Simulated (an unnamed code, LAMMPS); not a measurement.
**What do other settings change for glassy 72SiO2-17Al2O3-6BaO-6ZnO (mol %) (116 atoms)?**

Density of this cell: 2.55 g/cm³. The cell holds 116 atoms: 26 Si, 12 Al, 2 Ba, 2 Zn and 74 O. Its edges and angles: a = 11.985 Å, b = 11.985 Å, c = 11.985 Å, α = 90.0°, β = 90.0°, γ = 90.0°. 116 atoms (26 Si, 12 Al, 2 Ba, 2 Zn, 74 O) placed at random at 2.55 g/cm³, melted at 4000 K for 10 ps at fixed volume with the Morse and Coulomb pair potential with partial charges (Pedone, Malavasi, Menziani, Cormack and Segre, J. Phys. Chem. B 110, 11780 (2006)). Quenched from 4000 K to 300 K at 50 K/ps and fixed volume, held 5 ps.

Geometry: as in the input.

Reference run: Kohn-Sham DFT, PBE, PAW (set soft_2), plane waves (unnamed code), cutoff 420 eV, Γ point, fixed occupations.

* r.m.s. force component: 1.202 eV/Å
* pressure: 2.832 GPa
* gap (highest filled to lowest empty level): 3.106 eV
* SCF cycles: 10
* time: 37 s on 4 threads of Arm Neoverse V1, shared host

**Question.** The same geometry is run again with each of these changes. How far do the results move, and how long does each run take?
- functional revPBE
- norm-conserving potentials (1240 eV)
- support functions low
- functional BLYP

Each row is set against the plane-wave reference (Kohn-Sham DFT, PBE, PAW (set soft_2), plane waves; r.m.s. force component 1.20 eV/Å). Energies are set beside the reference only for runs with its functional, potentials and electron count. Times are for 4 threads of Arm Neoverse V1, shared host. The reference's time includes grids, which some other runs skip.

| run | Δ force, r.m.s. (meV/Å) | share of r.m.s. force (%) | Δ energy (meV/atom) | Δ pressure (GPa) | Δ gap (eV) | cycles | time | host memory (GiB) |
| --- | --- | --- | --- | --- | --- | --- | --- | --- |
| reference | - | - | - | - | - | 10 | 37 s | 2.4 |
| functional revPBE | 44.6 | 3.71 | - | 2.19 | 0.136 | 10 | 36 s | 2.4 |
| norm-conserving potentials (1240 eV) | 15.9 | 1.32 | - | 0.0585 | 0.002 | 13 | 2.9 min | 8.8 |
| support functions low | 0.68 | 0.0566 | -4.92 | 0.0051 | 5.0e-4 | 22 | 5.2 min | 4.3 |
| functional BLYP | 35.5 | 2.95 | - | 1.38 | 0.0195 | 10 | 36 s | 2.4 |

Among the changes of functional, dispersion, potentials or spin set against this reference, functional revPBE moves the forces most, by 45 meV/Å r.m.s. (3.7 %). The setting support functions low changes forces by 0.68 meV/Å r.m.s. At 116 atoms the run with support functions low takes roughly 8.4 times the time of plane waves (whose run also made extra analyses, so the like-for-like ratio is larger), in 22 SCF cycles against 10. Differences between support functions and plane waves include what basis error the plane-wave run still has. 

[Hosts, paths, dates, database ids (printed as entryN), source tags and the programs' standing remarks are cut or masked in the printed files.]
